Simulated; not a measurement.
Rows from a G0W0 calculation on GeSe (Pnma) (G0W0 on PBE, plane waves, PAW; 2×4×4 mesh, 538 empty bands, screening to 120 eV, hard PAW files), in eV. Spin-orbit coupling is left out.

The database entry behind the starting cell differs from later determinations by our own check (about 0.3 % short), so it need not match the best structure at ambient conditions.

| row | k | band | start | Σx | Σc at the solution | Vxc |
| --- | --- | --- | --- | --- | --- | --- |
| A | Γ | v2 | 9.166 | -16.322 | 1.483 | -14.375 |
| B | Γ | c2 | 12.649 | -7.913 | -4.050 | -11.913 |
| C | Γ | c1 | 10.633 | -8.664 | -3.468 | -12.104 |
| D | Γ | v1 | 9.899 | -16.505 | 1.008 | -15.098 |

Give the quasiparticle energies and the shift of each level.

The quasiparticle equation reads E = start + Σx + Σc(E) − Vxc.

| row | E (eV) | shift (eV) |
| --- | --- | --- |
| A | 8.703 | −0.464 |
| B | 12.599 | −0.051 |
| C | 10.606 | −0.027 |
| D | 9.499 | −0.399 |

The gap over the computed points goes from 0.73 eV to 1.11 eV.

Limits: not at the basis limit; no spin-orbit coupling; coarse k mesh.

Run time: 59 s on 1 × NVIDIA H100 80GB HBM3 (shared by up to 3 runs) with 3 threads of AMD EPYC 7R13 (Zen 3), shared host (G0W0, PBE, GeSe, 8 atoms, k-mesh 2×4×4, cutoff 820 eV, 538 empty bands, screening cutoff 120 eV, contour deformation).

[Runs of the session that timed out or met a known fault of the program may be left out.]

[Cells called generated may have been cut or substituted from an entry of the Crystallography Open Database or the Materials Project.]

[Hosts, paths, dates, database ids (printed as entryN), source tags and the programs' standing remarks are cut or masked in the printed files.]
